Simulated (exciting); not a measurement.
Consider AlBO3, space group R-3c.

```
Al O B
1.0
     2.23190    1.28859    4.58167
    -2.23190    1.28859    4.58167
     0.00000   -2.57718    4.58167
Al O B
2 6 2
Direct
  0.50000 0.50000 0.50000
  0.00000 0.00000 0.00000
  0.44098 0.75000 0.05902
  0.75000 0.05902 0.44098
  0.05902 0.44098 0.75000
  0.55902 0.25000 0.94098
  0.25000 0.94098 0.55902
  0.94098 0.55902 0.25000
  0.75000 0.75000 0.75000
  0.25000 0.25000 0.25000
```

Absorber: atom 9, with 3 O at 1.38 Å (trigonal planar, site symmetry 32). Method: exciting, all-electron LAPW+lo, LDA, exchange and screened direct term (singlet BSE), 3×3×3 shifted k points, 28 conduction bands, |G+q| up to 3 bohr⁻¹, full RPA screening with nempty = 55, Lorentzian half width 0.45 eV.

Q: What does the B K spectrum look like, and is there a bound core exciton?

Bound core exciton? Yes on this mesh: the first bright state (over 5 % of the brightest) lies at -5.02 eV from the Kohn–Sham onset and at -5.09 eV from the lowest bare transition of its own mesh; weaker or dark states reach down to -5.50 eV. Maxima (height): -5.0 eV (1.00), 2.8 eV (0.47) and 8.7 eV (0.18).

Energy from the Kohn–Sham onset, core level to the lowest empty state found on the meshes used; Im ε in relative units:

| E (eV) | Im ε |
| --- | --- |
| -8.5 | 0.02 |
| -8.0 | 0.03 |
| -7.5 | 0.04 |
| -7.0 | 0.05 |
| -6.5 | 0.09 |
| -6.0 | 0.18 |
| -5.5 | 0.47 |
| -5.0 | 1.00 |
| -4.5 | 0.44 |
| -4.0 | 0.17 |
| -3.5 | 0.09 |
| -3.0 | 0.06 |
| -2.5 | 0.04 |
| -2.0 | 0.04 |
| -1.5 | 0.04 |
| -1.0 | 0.04 |
| -0.5 | 0.06 |
| 0.0 | 0.08 |
| 0.5 | 0.11 |
| 1.0 | 0.17 |
| 1.5 | 0.31 |
| 2.0 | 0.46 |
| 2.5 | 0.47 |
| 3.0 | 0.46 |
| 3.5 | 0.42 |
| 4.0 | 0.37 |
| 4.5 | 0.31 |
| 5.0 | 0.27 |
| 5.5 | 0.25 |
| 6.0 | 0.24 |
| 6.5 | 0.24 |
| 7.0 | 0.21 |
| 7.5 | 0.17 |
| 8.0 | 0.16 |
| 8.5 | 0.18 |
| 9.0 | 0.18 |
| 9.5 | 0.14 |
| 10.0 | 0.11 |
| 10.5 | 0.10 |
| 11.0 | 0.10 |
| 11.5 | 0.09 |
| 12.0 | 0.08 |
| 12.5 | 0.06 |
| 13.0 | 0.06 |
| 13.5 | 0.07 |
| 14.0 | 0.08 |

With 27 k points the binding energies are rough, and fine structure above the first lines is partly noise of the mesh. Exchange and the short-range direct term aren't converged in the kernel cutoff. The zero comes from the unshifted 3×3×3 ground-state mesh; it is exact only where the band minimum lies on that mesh. The structure is a published determination, not relaxed.

Wall times in the study that this comes from, which may hold more runs than are used here (exciting, LDA, LAPW, AlBO3, 10 atoms, k-mesh 3×3×3), all on 2 MPI ranks of Arm Neoverse V1, shared host:

| run | empty bands | runs | wall time |
| --- | --- | --- | --- |
| SCF | – | 2 | 3.1 to 3.9 min each |
| core-level BSE | 28 | 1 | 26 min |

Each time is that of one step. Some steps read the files of earlier runs, which need not all be listed here.

[Banner, clock and machine lines of the logs are left out without a mark of their own.]

[Logs are printed without paths, hosts, clocks, repeated set-up lines and the standing remarks that a program may print on its own settings, such as how far it seeks lower states.]

[Hosts, paths, dates, database ids (printed as entryN), source tags and the programs' standing remarks are cut or masked in the printed files.]
